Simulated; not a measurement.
# KCaF3 (Pm-3m): Grüneisen parameters, part 2 of 2

Aim: how the phonons of KCaF3 (Pm-3m) shift with volume, and the thermal expansion that follows.

DFT PBEsol, scalar-relativistic, plane waves, PAW; PAW set soft_1.

So far, highest frequency on the path or at a solved wavevector (cm⁻¹): step 2 (the dispersion) 511.

### Step 4. Phonons at the other volume, volume ratio 0.97

The phonons are repeated at this volume on the same k and q meshes.

input.yaml reads:

```yaml
crystal:
  lattice:
    - [4.3624431853, 0.0, 0.0]
    - [0.0, 4.3624431853, 0.0]
    - [0.0, 0.0, 4.3624431853]
  atoms:
    - { symbol: K, position: [0.5, 0.5, 0.5] }
    - { symbol: Ca, position: [0.0, 0.0, 0.0] }
    - { symbol: F, position: [0.0, 0.5, 0.0] }
    - { symbol: F, position: [0.0, 0.0, 0.5] }
    - { symbol: F, position: [0.5, 0.0, 0.0] }
kpoints:
  mp_grid: { grid: [8, 8, 8] }
hamiltonian:
  xc: pbesol
  pseudopotentials: { kind: paw, paw: { folder: soft_1 }, xc_functional: pbe }
scf:
  occupations: { method: fixed }
output:
  eigenvalues: true
phonons:
  method: dfpt
  dielectric: true
  rigid_motions: translations
  qmesh: [4, 4, 4]
  temperatures: { t_max: 1000, t_step: 50 }
  qpath:
    path:
      - [[0.0, 0.0, 0.0], [0.0, 0.5, 0.0], [0.5, 0.5, 0.0], [0.0, 0.0, 0.0], [0.5, 0.5, 0.5], [0.0, 0.5, 0.0]]
      - [[0.5, 0.5, 0.5], [0.5, 0.5, 0.0]]
    npoints: 10
```

On the command line:

```sh
$ dft run input.yaml --threads 4 --pin off --max-ram 10240MiB --backend cpu --events-out ev --progress --plain --runs-dir out
```

Numbers of over 12 decimals in the logs are rounded to 6 here.

The log of the run:

```text
[...]
Crystal: 5 atoms, lattice volume = 83.021 Å³
Basis set: ecut = 420 eV, 1647 PW (Γ), exchange–correlation on 60×60×60 points (8 copies of the dense FFT grid, shifted against one another)
Bands: 25, of which v1, the nominal top of the filled ones, is band 20 counted from 1 (19 counted from 0)
Symmetry: 48 space group operations
k-points: 170 of 512 (irreducible under 2 space group operations, time reversal used)
[...]
SCF iter   1: F=—  HF=-5726.557674 eV  |F-HF|=—  |Δ(HF+E_count)|=         —  Δρ=1.82e-1  dr2=2.51e1  ethr=3.10e-3  ⟨swp⟩=6.4  Hψ=20668  notcnv=0  defer=344
[...]
SCF iter  11: F=-5719.869446 eV  HF=-5719.869446 eV  |F-HF|=0.00e0  |Δ(HF+E_count)|=  1.36e-10  Δρ=1.74e-7  dr2=1.76e-11  ethr=1.00e-12  ⟨swp⟩=12.6  Hψ=30705  notcnv=0
SCF 1 converged in 11 iterations: F = -5719.869446 eV  dr2 = 1.76e-11
[...]
DFPT response loops at Γ: preconditioner auto → none (the input reference at scf.mixing.eps_inf says where Resta's filter doesn't serve); β = 0.50; Broyden in place of MSR1
NSCF: frozen V_eff on 35 k-points
[...]
SCF converged after 11 iterations
Free energy (F): -5719.869446 eV
[...]
Internal energy: -5719.869446 eV  (E = F + TS)
E sigma→0 (E₀):  -5719.869446 eV
Fermi energy:    1.649928 eV
[...]
--- Band table (eV; the first three rows and the last of 170) ---
  k-point 0: bands = [... 16 lower, 1.2160, 1.5243, 1.5243, 1.5243, 8.0452, 10.7325, 10.7325, 10.7325, ... 1 higher]
  k-point 1: bands = [... 16 lower, 1.1936, 1.3523, 1.5106, 1.5106, 8.2615, 10.7845, 10.8491, 10.8491, ... 1 higher]
  k-point 2: bands = [... 16 lower, 1.1105, 1.1409, 1.4826, 1.4826, 8.8414, 10.9231, 11.1534, 11.1534, ... 1 higher]
  k-point 169: bands = [... 16 lower, 0.2331, 1.6499, 1.6499, 1.6499, 11.5811, 11.5811, 11.5811, 12.1606, ... 1 higher]
--- Phonons (Γ-DFPT): 4 representative perturbations + reference, on 170 of 512 k-points (Σ response iterations 12) ---
  k mesh reduced under 2 symmetry operations, with k and −k counted as one. Each operation leaves every solved perturbation unchanged. A smaller set is not considered because the run solves the response to a homogeneous field
  ASR residual: 9.790e-4 → 0.000e0 eV/Å²; symmetrization residual: 1.282e-5 eV/Å²
  ASR residual per site (eV/Å²): 5.56e-5 7.14e-4 9.79e-4 9.79e-4 9.79e-4
[...]
ε∞ (high-frequency dielectric tensor):
        2.103600    -0.000000     0.000000
       -0.000000     2.103600     0.000000
        0.000000     0.000000     2.103600
  softest optical mode at Γ: -41.30 cm⁻¹; the repairs (sum rule, projections) moved no ω² at Γ by more than (4.09 cm⁻¹)²
  Born effective charges Z* (e; rows j = field, columns β = displacement):
    site 0:
         1.18713    0.00000    0.00000
         0.00000    1.18713    0.00000
         0.00000    0.00000    1.18713
    site 1:
         2.33869   -0.00000   -0.00000
        -0.00000    2.33869    0.00000
         0.00000   -0.00000    2.33869
    site 2:
        -0.91159   -0.00000    0.00000
        -0.00000   -1.70263   -0.00000
         0.00000    0.00000   -0.91159
    site 3:
        -0.91159    0.00000   -0.00000
        -0.00000   -0.91159    0.00000
         0.00000    0.00000   -1.70263
    site 4:
        -1.70263    0.00000    0.00000
         0.00000   -0.91159    0.00000
         0.00000    0.00000   -0.91159
  Z* charge neutrality: 1.745e-5 e pre-enforcement
  k-mesh period / interband length: 34.9 Å / 0.98 Å = 35.67 at k = (0.0000, 0.0000, 0.0000), direct gap 6.521 eV — 14 or more, which is no proof of convergence
  optical modes at Γ without the LO–TO term, one row a degenerate level:
      ω (cm⁻¹)  modes    IR ((D/Å)²/amu)
        -41.30      3             7.8594
         42.76      3             0.0000
        175.57      3             3.1402
        452.77      3            17.5565
  optical modes at Γ + LO–TO along q̂ = [1.0000, 0.0000, 0.0000]:
      ω (cm⁻¹)  modes    IR ((D/Å)²/amu)
        -41.30      2             5.2396
         42.76      3             0.0000
        116.03      1             0.4464
        175.57      2             2.0935
        216.62      1             1.2457
        452.77      2            11.7043
        538.50      1             7.8265
  optical modes at Γ + LO–TO along q̂ = [0.0000, 1.0000, 0.0000]:
      ω (cm⁻¹)  modes    IR ((D/Å)²/amu)
        -41.30      2             5.2396
         42.76      3             0.0000
        116.03      1             0.4464
        175.57      2             2.0935
        216.62      1             1.2457
        452.77      2            11.7043
        538.50      1             7.8265
  optical modes at Γ + LO–TO along q̂ = [0.0000, 0.0000, 1.0000]:
      ω (cm⁻¹)  modes    IR ((D/Å)²/amu)
        -41.30      2             5.2396
         42.76      3             0.0000
        116.03      1             0.4464
        175.57      2             2.0935
        216.62      1             1.2457
        452.77      2            11.7043
        538.50      1             7.8265
--- Phonons (arbitrary-q DFPT): 10 irreducible q on the 4×4×4 mesh ---
[...]
interpolated dispersion: 63 rows × 15 modes
[...]
```

Elapsed: 13 min, on 4 threads of Arm Neoverse V1, shared host; peak memory 2.5 GiB; 50 min of CPU time.

Numbers from this step:

| Item | Value |
| --- | --- |
| sum-rule residual before enforcement | 9.79e-4 eV/Å² |
| miss of the charge sum rule | 1.74e-5 e |
| lowest frequency on the path | -106.1 cm⁻¹ |
| highest frequency on the path or at a solved wavevector | 538.5 cm⁻¹ |
| highest optical mode at the zone centre (no LO-TO term) | 452.8 cm⁻¹ |
| lowest optical zone-centre mode | -41.3 cm⁻¹ |
| mean high-frequency dielectric constant | 2.104 |
| largest Born charge (third of the trace) | 2.339 e |
| top of the zone-centre spectrum with the field | 538.5 cm⁻¹ |
| lowest mode on the q mesh (acoustic modes at Γ apart) | -106.1 cm⁻¹ |

Frequencies (cm⁻¹) solved at each irreducible wavevector; negative means imaginary. Frequencies by wavevector, by row:

| q in reciprocal lattice units | star | mode 1 | mode 2 | mode 3 | mode 4 | mode 13 | mode 14 | mode 15 |
| --- | --- | --- | --- | --- | --- | --- | --- | --- |
| 0 0 0 | 1 | -41.3 | -41.3 | -41.3 | 0 | 452.8 | 452.8 | 452.8 |
| 0 0 0.25 | 6 | -33.7 | -33.7 | 25.1 | 25.1 | 452.5 | 452.5 | 516.3 |
| 0 0 -0.5 | 3 | -20.4 | -20.4 | 21.8 | 21.8 | 452.3 | 452.3 | 473.1 |
| 0 0.25 0.25 | 12 | -62.8 | -37.6 | -19 | 50.1 | 438.8 | 452.3 | 520.2 |
| 0 0.25 -0.5 | 12 | -78 | -29.4 | 19.1 | 24.9 | 426.8 | 452.1 | 498.9 |
| 0 -0.5 -0.5 | 3 | -104.9 | -48.8 | -48.8 | 44.4 | 410.7 | 451.8 | 494.2 |
| 0.25 0.25 0.25 | 8 | -67.8 | -55.1 | -55.1 | 25.6 | 438.5 | 438.5 | 525.5 |
| 0.25 0.25 -0.5 | 12 | -83 | -71.1 | -53.3 | 2.9 | 422.5 | 438.2 | 513.3 |
| 0.25 -0.5 -0.5 | 6 | -105.5 | -77.3 | -77.3 | 24.6 | 410.6 | 431.2 | 510.3 |
| -0.5 -0.5 -0.5 | 1 | -106.1 | -106.1 | -106.1 | 11 | 410.5 | 410.5 | 510.2 |

The highest optical mode at the zone centre (no LO-TO term) is 452.8 cm⁻¹, +31.3 cm⁻¹ against the base run.

### Step 5. Relaxing at another volume, volume ratio 1.03

The volume is scaled by 1.03 and held; symmetry leaves nothing to relax, so this is a single point. The modes can then be followed against volume.

input.yaml, the sections that differ from step 4:

```yaml
crystal:
  lattice:
    - [4.4505971014, 0.0, 0.0]
    - [0.0, 4.4505971014, 0.0]
    - [0.0, 0.0, 4.4505971014]
  atoms:
    - { symbol: K, position: [0.5, 0.5, 0.5] }
    - { symbol: Ca, position: [0.0, 0.0, 0.0] }
    - { symbol: F, position: [0.0, 0.5, 0.0] }
    - { symbol: F, position: [0.0, 0.0, 0.5] }
    - { symbol: F, position: [0.5, 0.0, 0.0] }
output:
  forces: true
  stress: true
  eigenvalues: true
# kpoints, hamiltonian, scf: as in step 4
# phonons: removed
```

The log of the run:

```text
[...]
Crystal: 5 atoms, lattice volume = 88.157 Å³
Basis set: ecut = 420 eV, 1743 PW (Γ), exchange–correlation on 60×60×60 points (8 copies of the dense FFT grid, shifted against one another)
Bands: 25, of which v1, the nominal top of the filled ones, is band 20 counted from 1 (19 counted from 0)
Symmetry: 48 space group operations
[...]
k-points: 35 of 512
[...]
--- Band table (eV; the first three rows and the last of 35) ---
  k-point 0: bands = [... 16 lower, 0.8185, 1.0472, 1.0472, 1.0472, 7.3394, 10.0997, 10.0997, 10.0997]
  k-point 1: bands = [... 16 lower, 0.7993, 0.9010, 1.0331, 1.0331, 7.5450, 10.1459, 10.2020, 10.2020]
  k-point 2: bands = [... 16 lower, 0.7214, 0.7533, 1.0054, 1.0054, 8.0996, 10.2679, 10.4676, 10.4676]
  k-point 34: bands = [... 16 lower, -0.0939, 1.2126, 1.2126, 1.2126, 10.9335, 10.9335, 10.9335, 11.3174]
[key lines of the parts left out:]
SCF converged after 9 iterations
Free energy (F): -5719.870916 eV
Fermi energy:    1.212634 eV
P = ⅓ Tr σ = -1.4524 GPa (-14.524 kbar)
```

Run time: 1.6 s. Hardware: 4 threads; peak memory 0.39 GiB.

This step gave:

```
pressure           : -1.452 GPa
gap on the k-mesh  : 6.127 eV
volume per atom    : 17.63 Å³
direct gap on mesh : 6.292 eV
```

At this level the gap is 6.13 eV on the k-mesh of the self-consistent run, which can miss the band edges.

### Step 6. Phonons at the other volume, volume ratio 1.03

The phonons are repeated at this volume on the same k and q meshes.

Edit input.yaml of step 5 so:

```diff
@@ -19,4 +19,13 @@
 output:
-  forces: true
-  stress: true
   eigenvalues: true
+phonons:
+  method: dfpt
+  dielectric: true
+  rigid_motions: translations
+  qmesh: [4, 4, 4]
+  temperatures: { t_max: 1000, t_step: 50 }
+  qpath:
+    path:
+      - [[0.0, 0.0, 0.0], [0.0, 0.5, 0.0], [0.5, 0.5, 0.0], [0.0, 0.0, 0.0], [0.5, 0.5, 0.5], [0.0, 0.5, 0.0]]
+      - [[0.5, 0.5, 0.5], [0.5, 0.5, 0.0]]
+    npoints: 10
```

The log of the run:

```text
[...]
Crystal: 5 atoms, lattice volume = 88.157 Å³
Basis set: ecut = 420 eV, 1743 PW (Γ), exchange–correlation on 60×60×60 points (8 copies of the dense FFT grid, shifted against one another)
Bands: 25, of which v1, the nominal top of the filled ones, is band 20 counted from 1 (19 counted from 0)
Symmetry: 48 space group operations
k-points: 170 of 512 (irreducible under 2 space group operations, time reversal used)
[...]
ω (cm⁻¹)  modes    IR ((D/Å)²/amu)
[...]
optical modes at Γ + LO–TO along q̂ = [0.0000, 0.0000, 1.0000]:
      ω (cm⁻¹)  modes    IR ((D/Å)²/amu)
[...]
186.07      2             2.6129
        220.80      1             0.9132
        391.53      2            11.3001
        485.44      1             8.0101
--- Phonons (arbitrary-q DFPT): 10 irreducible q on the 4×4×4 mesh ---
[...]
interpolated dispersion: 63 rows × 15 modes
[...]
[key lines of the parts left out:]
SCF converged after 11 iterations
Free energy (F): -5719.870916 eV
Fermi energy:    1.212529 eV
```

Run time: 13 min. Hardware: 4 threads; peak memory 2.6 GiB; 51 min of CPU time.

Numbers from this step:

```yaml
sum_rule_residual_before_enforcement: 5.76e-4 eV/Å²
miss_of_the_charge_sum_rule: 4.00e-5 e
lowest_frequency_on_the_path: -88.29 cm⁻¹
highest_frequency_on_the_path_or_at_a_solved_wavevector: 485.4 cm⁻¹
highest_optical_mode_at_the_zone_centre_no_lo_to_term: 391.5 cm⁻¹
lowest_optical_zone_centre_mode: -55.73 cm⁻¹
mean_high_frequency_dielectric_constant: 2.063
largest_born_charge_third_of_the_trace: 2.321 e
top_of_the_zone_centre_spectrum_with_the_field: 485.4 cm⁻¹
lowest_mode_on_the_q_mesh_acoustic_modes_at_gamma_apart: -88.29 cm⁻¹
```

The highest optical mode at the zone centre (no LO-TO term) is 391.5 cm⁻¹, -30.0 cm⁻¹ against the base run.

### Step 7. Grüneisen parameters

The Grüneisen parameter of a mode is minus the logarithmic change of its frequency with volume, −d ln ω / d ln V; weighted by heat capacity it gives the expansion.

This step gave:

```yaml
bulk_modulus: 52.8 GPa
```

Phonon branches along the path, in cm⁻¹:

| point | branch 1 | branch 2 | branch 3 | branch 4 | branch 12 | branch 13 | branch 14 | branch 15 |
| --- | --- | --- | --- | --- | --- | --- | --- | --- |
| Γ | -49 | -49 | 0 | 0 | 219 | 422 | 422 | 511 |
| halfway | -43 | -43 | 30 | 30 | 270 | 421 | 421 | 490 |
| X | -33 | -33 | 27 | 27 | 348 | 421 | 421 | 449 |
| halfway | -69 | -34 | -7 | 15 | 334 | 398 | 421 | 473 |
| M | -96 | -52 | -52 | 35 | 319 | 384 | 420 | 470 |
| halfway | -58 | -32 | -32 | 49 | 266 | 409 | 421 | 494 |
| Γ | -49 | -49 | 0 | 0 | 219 | 422 | 422 | 511 |
| halfway | -55 | -52 | -52 | 25 | 262 | 409 | 409 | 499 |
| R | -97 | -97 | -97 | -30 | 303 | 383 | 383 | 486 |
| halfway | -72 | -64 | -41 | -30 | 323 | 394 | 408 | 488 |
| X | -33 | -33 | 27 | 27 | 348 | 421 | 421 | 449 |
| jump to R | -97 | -97 | -97 | -30 | 303 | 383 | 383 | 486 |
| halfway | -96 | -69 | -69 | -7 | 312 | 383 | 402 | 486 |
| M | -96 | -52 | -52 | 35 | 319 | 384 | 420 | 470 |

The same for volume x 0.97:

| point | branch 1 | branch 2 | branch 3 | branch 4 | branch 12 | branch 13 | branch 14 | branch 15 |
| --- | --- | --- | --- | --- | --- | --- | --- | --- |
| Γ | -41 | -41 | 0 | 0 | 217 | 453 | 453 | 538 |
| X | -20 | -20 | 22 | 22 | 358 | 452 | 452 | 473 |
| M | -105 | -49 | -49 | 44 | 331 | 411 | 452 | 494 |
| Γ | -41 | -41 | 0 | 0 | 217 | 453 | 453 | 538 |
| R | -106 | -106 | -106 | 11 | 316 | 410 | 410 | 510 |
| X | -20 | -20 | 22 | 22 | 358 | 452 | 452 | 473 |
| R | -106 | -106 | -106 | 11 | 316 | 410 | 410 | 510 |
| M | -105 | -49 | -49 | 44 | 331 | 411 | 452 | 494 |

The same for volume x 1.03:

| point | branch 1 | branch 2 | branch 3 | branch 4 | branch 12 | branch 13 | branch 14 | branch 15 |
| --- | --- | --- | --- | --- | --- | --- | --- | --- |
| Γ | -56 | -56 | 0 | 0 | 221 | 392 | 392 | 485 |
| X | -41 | -41 | 31 | 31 | 340 | 391 | 391 | 426 |
| M | -87 | -56 | -56 | 25 | 309 | 358 | 390 | 447 |
| Γ | -56 | -56 | 0 | 0 | 221 | 392 | 392 | 485 |
| R | -88 | -88 | -88 | -42 | 290 | 357 | 357 | 464 |
| X | -41 | -41 | 31 | 31 | 340 | 391 | 391 | 426 |
| R | -88 | -88 | -88 | -42 | 290 | 357 | 357 | 464 |
| M | -87 | -56 | -56 | 25 | 309 | 358 | 390 | 447 |

### Step 8. What came out

- bulk modulus: 52.8 GPa
- gap deformation potential: -4.47 eV

What this shows: No expansion is given, because modes are imaginary at one volume or more. Without the field, the highest optical mode at Γ goes from 453 to 392 cm⁻¹ as the cell grows, a Grüneisen parameter of 2.42. Branches are matched by rank, so values near crossings are rough. The PAW files were made for PBE and serve the other functionals too.

[Logs are printed without paths, hosts, clocks, repeated set-up lines and the standing remarks that a program may print on its own settings, such as how far it seeks lower states.]

[Hosts, paths, dates, database ids (printed as entryN), source tags and the programs' standing remarks are cut or masked in the printed files.]
